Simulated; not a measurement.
# Vibrations at H_i in LiNbF6 (R-3)

Aim: the vibrational modes that H_i brings to LiNbF6 (R-3) at charge +1. Model: a cell of 64 host atoms with 1 H put in, relaxed beforehand.

Method: plane-wave PAW DFT, PBEsol; finite-displacement force constants among the atoms nearest to a defect, the others at rest.

## Step 1: Set-up

The cell holds 65 atoms: 8 Li, 8 Nb, 48 F and 1 H. Its edges and angles: a = 11.121 Å, b = 11.121 Å, c = 11.121 Å, α = 60.0°, β = 60.0°, γ = 60.0°. It derives from LiNbF6 (space group R-3). Nearest the centre at fractional (0.438, 0.532, 0.591): F30 at 1.00 Å, Nb58 at 1.12 Å, F48 at 1.92 Å, H65 at 1.96 Å, F12 at 2.04 Å, F55 at 2.14 Å, F21 at 2.32 Å, F35 at 2.96 Å. The cell carries charge +1.

The cell's shortest repeat is 11.1 Å.

## Step 2: Vibrational modes, charge +1

Displacing only the atoms next to the defect is far cheaper than the whole cell and serves for modes that stay there; each atom costs up to six self-consistent solves.

The 8 atoms nearest to the defect's light atom are displaced in turn, the others stay at rest.

phon.qp1/input.yaml

```yaml
crystal:
  lattice:
    - [5.55828316, 3.20907631, 9.08242326]
    - [-5.55828316, 3.20907631, 9.08242326]
    - [0.0, -6.41815253, 9.08242329]
  atoms:
    - { symbol: Li, position: [0.25884689, 0.24626495426, 0.24749624271] }
    - { symbol: Nb, position: [-0.00111946284, 0.00318083435, 0.00193743929] }
    - { symbol: F, position: [0.12281271369, 0.37850950195, 0.37317412321] }
    - { symbol: F, position: [0.37919931038, 0.38355688784, 0.11291391778] }
    - { symbol: F, position: [0.38768386905, 0.12538210258, 0.37182717097] }
    - { symbol: F, position: [0.38645347938, 0.11368647359, 0.12167032532] }
    - { symbol: F, position: [0.12647662346, 0.11966921071, 0.37793082902] }
    - { symbol: F, position: [0.12940665186, 0.37449499121, 0.1101032877] }
    - { symbol: Li, position: [0.25309286426, 0.23847109891, 0.74751962949] }
    - { symbol: Nb, position: [0.00538530073, -0.00093429495, 0.49953040079] }
    - { symbol: F, position: [0.12361372399, 0.36809359445, 0.87728418444] }
    - { symbol: F, position: [0.38369408912, 0.36730672534, 0.61969391467] }
    - { symbol: F, position: [0.38391830808, 0.11338501521, 0.88047340759] }
    - { symbol: F, position: [0.38115981999, 0.11851301355, 0.61904049918] }
    - { symbol: F, position: [0.12390661196, 0.11933128179, 0.87402461305] }
    - { symbol: F, position: [0.12248015819, 0.3799010217, 0.61451119265] }
    - { symbol: Li, position: [0.24763364059, 0.75189116838, 0.24736557596] }
    - { symbol: Nb, position: [0.00241231142, 0.48744245828, -0.0018554217] }
    - { symbol: F, position: [0.12760999457, 0.8757213978, 0.38123076747] }
    - { symbol: F, position: [0.38554904974, 0.87170188726, 0.12269010494] }
    - { symbol: F, position: [0.37535055528, 0.61208113921, 0.38650664285] }
    - { symbol: F, position: [0.37968698341, 0.62260433876, 0.1176755434] }
    - { symbol: F, position: [0.11797618736, 0.62316671884, 0.37238649821] }
    - { symbol: F, position: [0.12078194185, 0.88523698001, 0.12109680694] }
    - { symbol: Li, position: [0.25337307236, 0.78612564615, 0.74724259648] }
    - { symbol: Nb, position: [0.00042604022, 0.49885252874, 0.49467342214] }
    - { symbol: F, position: [0.11659074853, 0.87702972278, 0.88561090182] }
    - { symbol: F, position: [0.38982605216, 0.87896513731, 0.60892920249] }
    - { symbol: F, position: [0.38056426115, 0.6287225783, 0.87215797727] }
    - { symbol: F, position: [0.35434577513, 0.6004738943, 0.6453522875] }
    - { symbol: F, position: [0.15213631719, 0.59891608519, 0.85007620963] }
    - { symbol: F, position: [0.12597281852, 0.8803125455, 0.62268180963] }
    - { symbol: Li, position: [0.75334872667, 0.241402388, 0.24734468123] }
    - { symbol: Nb, position: [0.50596825675, -0.00686611361, 0.00032549069] }
    - { symbol: F, position: [0.63141676935, 0.37901196689, 0.37042508481] }
    - { symbol: F, position: [0.8745229364, 0.38037318224, 0.12444264064] }
    - { symbol: F, position: [0.88562919971, 0.11987382608, 0.37708868317] }
    - { symbol: F, position: [0.88180237067, 0.12867027045, 0.11764766123] }
    - { symbol: F, position: [0.62505770498, 0.12739505314, 0.37736700095] }
    - { symbol: F, position: [0.62089651768, 0.38134863789, 0.11775088696] }
    - { symbol: Li, position: [0.7533677456, 0.24605743405, 0.75314600485] }
    - { symbol: Nb, position: [0.50775854963, 0.00350884122, 0.49283794865] }
    - { symbol: F, position: [0.62066636973, 0.38273351271, 0.87419445948] }
    - { symbol: F, position: [0.88059762595, 0.37684899782, 0.61764955039] }
    - { symbol: F, position: [0.87806976189, 0.12230621297, 0.88165728987] }
    - { symbol: F, position: [0.88193669534, 0.12045708713, 0.61981687547] }
    - { symbol: F, position: [0.6257942404, 0.11520865195, 0.88023402831] }
    - { symbol: F, position: [0.61548298509, 0.37687899459, 0.62408661933] }
    - { symbol: Li, position: [0.75337407724, 0.75941364445, 0.24750371157] }
    - { symbol: Nb, position: [0.50112005984, 0.50325770034, -0.00466645491] }
    - { symbol: F, position: [0.63044656369, 0.88478637797, 0.37054837118] }
    - { symbol: F, position: [0.87789930488, 0.88316789605, 0.12579386136] }
    - { symbol: F, position: [0.8777184693, 0.61507842243, 0.37421549101] }
    - { symbol: F, position: [0.90888995031, 0.6279622993, 0.09169014738] }
    - { symbol: F, position: [0.59561800189, 0.62944667073, 0.40249943913] }
    - { symbol: F, position: [0.62863908999, 0.86880083442, 0.12090327529] }
    - { symbol: Li, position: [0.75304516142, 0.75193680032, 0.74184502058] }
    - { symbol: Nb, position: [0.50380452102, 0.48737743567, 0.49698157731] }
    - { symbol: F, position: [0.62777164231, 0.87338792763, 0.87822262908] }
    - { symbol: F, position: [0.88619348536, 0.87659805763, 0.62000737281] }
    - { symbol: F, position: [0.89237674255, 0.61467133274, 0.86942199404] }
    - { symbol: F, position: [0.87870532808, 0.62151040058, 0.6139146425] }
    - { symbol: F, position: [0.6242024397, 0.62184786551, 0.875741225] }
    - { symbol: F, position: [0.62662527291, 0.88269545465, 0.61505975938] }
    - { symbol: H, position: [0.25336044613, 0.58446908537, 0.74761703188] }
  host:
    repeats: [2, 2, 2]
    atoms:
      - { symbol: Li, position: [0.5, 0.5, 0.5] }
      - { symbol: Nb, position: [0.0, 0.0, 0.0] }
      # ... 6 more atoms of the perfect host
total_charge: 1
basis:
  ecutwfc: 420
  xc_grid: 2
hamiltonian:
  xc: pbesol
kpoints:
  mp_grid: { grid: [1, 1, 1] }
scf:
  occupations: { method: fermi_dirac, width: 0.01 }
  max_iter: 80
output: {}
checkpoint:
  read: "../qp1.relax_smeared.run"
  write: "../phon.qp1.run"
  compress: false
  write_wavefunctions: false
  write_every: 100000
phonons:
  supercell: [1, 1, 1]
  displaced_sites: [10, 11, 24, 28, 29, 30, 31, 64]
```

On the command line:

```console
> dft run input.yaml --threads 4 --pin off --max-ram 7536MiB --backend cpu --events-out ev --progress --plain --runs-dir out
```

Numbers of over 12 decimals in the logs are rounded to 6 here.

The program printed:

```text
[... repeated set-up lines and file paths are left out, and long positions are rounded to six places ...]
Engine: dft, aarch64-unknown-linux-gnu
Pseudopotentials: kind: paw
Pseudopotential: Li, paw, valence charge 3, recommended cutoff 420 eV (normal), Li.paw
Pseudopotential: Nb, paw, valence charge 13, recommended cutoff 420 eV (normal), Nb.paw
Pseudopotential: F, paw, valence charge 7, recommended cutoff 420 eV (normal), F.paw
Pseudopotential: H, paw, valence charge 1, recommended cutoff 420 eV (normal), H.paw
Functional definition: PBEsol
  exchange = pbesol_x
  correlation = pbesol_c
Crystal: 65 atoms, lattice volume = 972.017 Å³
Basis set: ecut = 420 eV, 18907 PW (Γ), exchange–correlation on 150×150×150 points (8 copies of the dense FFT grid, shifted against one another)
Bands: 297, of which v1, the nominal top of the filled ones, is band 232 counted from 1 (231 counted from 0)
Symmetry: 1 space group operations
k-points: 1
Non-local potential: Li, projectors of the file, l = 0: 3, l = 1: 2, l = 2: 1
Non-local potential: Nb, projectors of the file, l = 0: 3, l = 1: 2, l = 2: 2, l = 3: 1
Non-local potential: F, projectors of the file, l = 0: 2, l = 1: 2, l = 2: 1
Non-local potential: H, projectors of the file, l = 0: 2, l = 1: 1
PAW form: soft (Blöchl's): semilocal exchange-correlation on the pseudo side does not see the compensation charge
PAW frozen core: Nb, regenerated for the run's functional, and the local potential with it (the file was generated under x = pbe(κ = 0.804, μ = 0.219515), c = pbe(β = 0.066725))
PAW frozen core: F, regenerated for the run's functional, and the local potential with it (the file was generated under x = pbe(κ = 0.804, μ = 0.219515), c = pbe(β = 0.066725))
PAW one-centre angular grid: Li, 110 points (default); XC on 64 Gauss nodes
PAW one-centre angular grid: Nb, 590 points (default); XC on 64 Gauss nodes
PAW one-centre angular grid: F, 110 points (default); XC on 64 Gauss nodes
PAW one-centre angular grid: H, 110 points (default); XC on 64 Gauss nodes
Initial density: read from a saved state, or passed on in memory by an earlier SCF of this step, an earlier step, the calling program or the single point that the run made first
Initial wavefunctions: those read from a saved state, or passed on in memory by an earlier step or the calling program
Functional: x = pbesol(κ = 0.804, μ = 0.123457), c = pbesol(β = 0.046)
iter 1 solved again at ethr=1.75e-11 eV; its pass at ethr=3.10e-3 eV (dr2=8.12e-8 eV) is discarded
SCF iter   1: F=—  HF=-76094.514095 eV  |F-HF|=—  |Δ(HF+E_count)|=         —  Δρ=1.90e-6  dr2=8.12e-8  ethr=1.75e-11  ⟨swp⟩=1.0  Hψ=826  notcnv=0
preconditioner: auto → Resta (q_TF=auto, 2.412 Å⁻¹)  ε∞=3.4  [insulator: Δε(μ)=4.777 eV  Ē_g=15.112 eV  σ=0.010 eV  W_gap=1.00  n_scr=258 (ndim 8)  ℏωp=23.3 eV  f_vac=0.287  D(μ)=0.00/eV (n_scr^D=0)  ε∞_Penn≈3.4]
SCF iter   2: F=—  HF=-76094.514095 eV  |F-HF|=—  |Δ(HF+E_count)|=   4.76e-9  Δρ=1.25e-6  dr2=4.30e-8  ethr=1.75e-11  ⟨swp⟩=1.0  Hψ=297  notcnv=0
SCF iter   3: F=—  HF=-76094.514095 eV  |F-HF|=—  |Δ(HF+E_count)|=   7.10e-9  Δρ=1.63e-6  dr2=2.13e-8  ethr=9.26e-12  ⟨swp⟩=2.0  Hψ=518  notcnv=0
SCF iter   4: F=—  HF=-76094.514095 eV  |F-HF|=—  |Δ(HF+E_count)|=   4.79e-9  Δρ=2.40e-7  dr2=3.53e-10  ethr=4.59e-12  ⟨swp⟩=2.0  Hψ=475  notcnv=0
SCF iter   5: F=—  HF=-76094.514095 eV  |F-HF|=—  |Δ(HF+E_count)|=  3.78e-10  Δρ=1.39e-7  dr2=1.42e-10  ethr=1.00e-12  ⟨swp⟩=5.0  Hψ=936  notcnv=0
SCF iter   6: F=-76094.514095 eV  HF=-76094.514095 eV  |F-HF|=1.46e-11  |Δ(HF+E_count)|=  1.46e-11  Δρ=4.58e-8  dr2=2.08e-11  ethr=1.00e-12  ⟨swp⟩=4.0  Hψ=892  notcnv=0
SCF 1 converged in 6 iterations: F = -76094.514095 eV  dr2 = 2.08e-11
[...]
SCF 2 converged in 10 iterations: F = -76094.514056 eV  dr2 = 1.97e-12
[...]
SCF 3 converged in 8 iterations: F = -76094.514051 eV  dr2 = 3.55e-12
[...]
SCF 9 converged in 8 iterations: F = -76094.514061 eV  dr2 = 3.93e-12
[...]
SCF 10 converged in 10 iterations: F = -76094.514078 eV  dr2 = 5.88e-13
[...]
SCF 11 converged in 9 iterations: F = -76094.514078 eV  dr2 = 3.93e-12
[...]
SCF 12 converged in 10 iterations: F = -76094.514066 eV  dr2 = 1.05e-12
[...]
SCF 13 converged in 8 iterations: F = -76094.514068 eV  dr2 = 4.71e-12
[...]
SCF 14 converged in 10 iterations: F = -76094.514076 eV  dr2 = 4.15e-12
[...]
SCF 45 converged in 9 iterations: F = -76094.514085 eV  dr2 = 5.36e-12
[...]
SCF 46 converged in 10 iterations: F = -76094.514041 eV  dr2 = 2.85e-12
[...]
SCF 47 converged in 8 iterations: F = -76094.514042 eV  dr2 = 3.76e-12
[...]
SCF 48 converged in 10 iterations: F = -76094.514062 eV  dr2 = 2.97e-12
[...]
SCF 49 converged in 8 iterations: F = -76094.514069 eV  dr2 = 4.27e-12
SCF converged after 6 iterations
Free energy (F): -76094.514095 eV
Harris-Foulkes:  -76094.514095 eV  (|F-HF|=1.46e-11)
Internal energy: -76094.514095 eV  (E = F + TS)
E sigma→0 (E₀):  -76094.514095 eV
Fermi energy:    1.577493 eV
--- Per-component energies (eV) ---
  E_band       = -5769.656597
  E_kinetic    = 13185.404173
  E_local      = -48825.728321  (includes V_loc(G=0)·N_el)
  E_nonlocal   = 4188.607758
  E_hartree    = 18213.203589
  E_xc         = -5234.912585
  E_vxc        = -6648.421021  (∫ρ·V_xc dr)
  E_paw        = -33572.412813  (= ΣΔE_a)
  E_vpaw       = -4096.023906  (= ΣTr[D̂ρ^β])
  E_aug_tail   = 0.097398  (compensation charges beyond the density's cutoff)
  E_ewald      = -24052.320211
  E_core_change = 3.546918  (= ΣΔE_core)
  E_smearing   = -0.000000  (= −TS)
  E_closure    = -0.000000  (closes the sum)
  E_deformation_potential = 9.707138  (in the stress; not in F)
  Σ components = -76094.514095   (vs F -76094.514095, Δ=0.00e0)
--- Forces (eV/Å), atoms counted from 1 ---
  atom   1  Li    -0.00013454     0.00003570    -0.00021113
  atom   2  Nb    -0.00034847    -0.00029098     0.00029638
  [... 9 atoms left out ...]
  atom  12  F      0.00105189    -0.00008098    -0.00139228
  [... 8 atoms left out ...]
  atom  21  F     -0.00080568    -0.00018085    -0.00024768
  [... 3 atoms left out ...]
  atom  25  Li    -0.00013405    -0.00030211    -0.00019475
  [... 4 atoms left out ...]
  atom  30  F      0.00041090     0.00001833    -0.00095034
  atom  31  F      0.00098549    -0.00055466    -0.00056423
  [... 3 atoms left out ...]
  atom  35  F      0.00124591    -0.00044471    -0.00117725
  [... 12 atoms left out ...]
  atom  48  F     -0.00025809    -0.00085773     0.00069723
  [... 6 atoms left out ...]
  atom  55  F      0.00012249    -0.00001317    -0.00019275
  [... 2 atoms left out ...]
  atom  58  Nb     0.00006227     0.00175963     0.00144039
  [... 6 atoms left out ...]
  atom  65  H     -0.00157963     0.00094319     0.00210948
  max |Σ_I F_I| component: 5.53e-6 eV/Å
--- Band table (eV) ---
  k-point 0: bands = ["-55.0061", "-55.0044", "-54.5259", "-54.5259", [... 289 left out ...] "12.3158", "12.3202", "12.3770", "12.4247"]
--- Phonons: 48 displaced members + reference (amplitude 0.0025 Å, Σ member SCF iterations 441) ---
  symmetry images taken by strict's conditions (phonons.symmetry_images: auto; settled by no image being taken that strict refuses)
  force constants formed among 8 of 65 sites (F 10, F 11, Li 24, F 28, F 29, F 30, F 31, H 64); the other 57 at rest. The modes move the named sites alone.
  the frequencies, the zero-point energy and the sums are of the block with the acoustic sum rule laid on its rows. Row sums over every site: 1.8e-4 eV/Å² at the most
  transpose residual: 2.6e-4 eV/Å²
  largest component of a force at the reference: 2.1e-3 eV/Å on a named site, 2.0e-3 eV/Å on a site at rest
  frequencies among the named sites at Γ of the cell (cm⁻¹): 99.28 141.00 147.44 161.03 182.66 182.87 184.75 185.99 192.45 192.60 224.38 262.18 280.65 329.00 351.89 428.45 538.92 547.57 575.65 597.91 689.91 962.40 1293.12 1575.56
  unstable modes among the named sites: 0
  frequencies as built, with no sum rule (cm⁻¹): 99.29 141.00 147.45 161.04 182.66 182.87 184.75 185.99 192.45 192.61 224.38 262.18 280.65 329.00 351.89 428.46 538.92 547.57 575.65 597.91 689.91 962.40 1293.12 1575.56
  zero-point energy: 0.640233 eV/cell   skipped modes (ω ≤ 0): 0
  not written: the harmonic force-constant file, the file of eigenvectors (these modes' are written with the force constants), the density of states and the dispersion, which are of every site
```

Run time: 5.5 min. Hardware: 4 threads of Arm Neoverse V2, shared host; peak memory 1.3 GiB.

The column dr2 measures how far the density is from self-consistency, as an energy; F and HF (Harris–Foulkes) agree once it is small.

Frequencies (cm⁻¹): 99, 141, 147, 161, 183, 183, 185, 186, 192, 193, 224, 262, 281, 329, 352, 428, 539, 548, 576, 598, 690, 962, 1293, 1576.

The highest modes, neighbours within 0.3 cm⁻¹ together, with the atoms that hold the largest share of the mass-weighted motion:

```tsv
mode (cm⁻¹)	modes	mostly on	share
1576	1	H65	0.98
1293	1	H65	0.95
962	1	H65	0.96
690	1	2 F atoms	0.96
598	1	2 F atoms	0.99
576	1	2 F atoms	0.98
548	1	2 F atoms	0.98
539	1	2 F atoms	0.99
428	1	Li25	0.99
352	1	Li25	0.96
329	1	2 F atoms	0.94
281	1	4 F atoms	0.96
```

Displacements in the mode at 1576 cm⁻¹, the longest set to 1:

```tsv
atom	x	y	z
H65	0.49	0.87	0.00
```

The same force constants with one atom's mass changed (harmonic; one of equivalent atoms and modes; a selection: the three modes with most weight on each atom were tried, and rows pass where the shift fits the atom's share). 0.113 u is the muon, whose zero-point motion makes the harmonic value poor.

```tsv
atom	mass (u)	new mass (u)	mode (cm⁻¹)	with the new mass (cm⁻¹)	old over new
H65	1.008	0.113	1576	4662	0.338
H65	1.008	0.113	1293	3785	0.342
H65	1.008	0.113	962	2824	0.341
H65	1.008	2.014	1576	1124	1.401
H65	1.008	2.014	1293	939	1.378
H65	1.008	2.014	962	694	1.387
H65	1.008	3.016	1576	928	1.699
H65	1.008	3.016	1293	797	1.623
H65	1.008	3.016	962	581	1.656
Li25	6.940	6.015	428	460	0.932
Li25	6.940	6.015	352	377	0.933
Li25	6.940	6.015	262	282	0.931
```

## Step 3: Outcome

```json
{
  "atoms displaced": "8",
  "highest modes": "1576, 1293, 962, 690 cm⁻¹",
  "highest mode lies on": "H65, share 0.98"
}
```

The highest mode among the displaced atoms lies at 1576 cm⁻¹, with a share of 0.98 on H65. More than 3 % above the host's highest zone-centre mode (703 cm⁻¹, from a linear-response run of the host's unit cell, which may be at another functional or a lower cutoff, so it is good to some per cent) lie 1576 cm⁻¹ (H65), 1293 cm⁻¹ (H65), 962 cm⁻¹ (H65). A mode above the host's spectrum can't spread into the crystal, and holding atoms can only lower the highest mode, so that one is local unless the host has higher modes off the zone centre. In the relaxed cell the nearest neighbours of H65 are F30 at 1.14 Å, F31 at 1.14 Å and Li25 at 2.24 Å. Deuterium moves the 1576 cm⁻¹ mode to 1124 cm⁻¹, a ratio of 1.401 against √2 = 1.414 for a hydrogen on a fixed wall. These values are harmonic: anharmonicity lowers a free stretch of hydrogen by some per cent, and for hydrogen in a short hydrogen bond or a bridge it is much larger. Limits: harmonic modes at zero temperature, the far atoms held, one cell of 65 atoms sampled at the zone centre, and PBEsol's own bond lengths, which move frequencies by a few per cent.

[Logs are printed without paths, hosts, clocks, repeated set-up lines and the standing remarks that a program may print on its own settings, such as how far it seeks lower states.]

[Hosts, paths, dates, database ids (printed as entryN), source tags and the programs' standing remarks are cut or masked in the printed files.]

[For some hosts the program warned that the k-mesh of the response run may be too coarse for force constants and the static dielectric constant; such warnings are not shown here.]
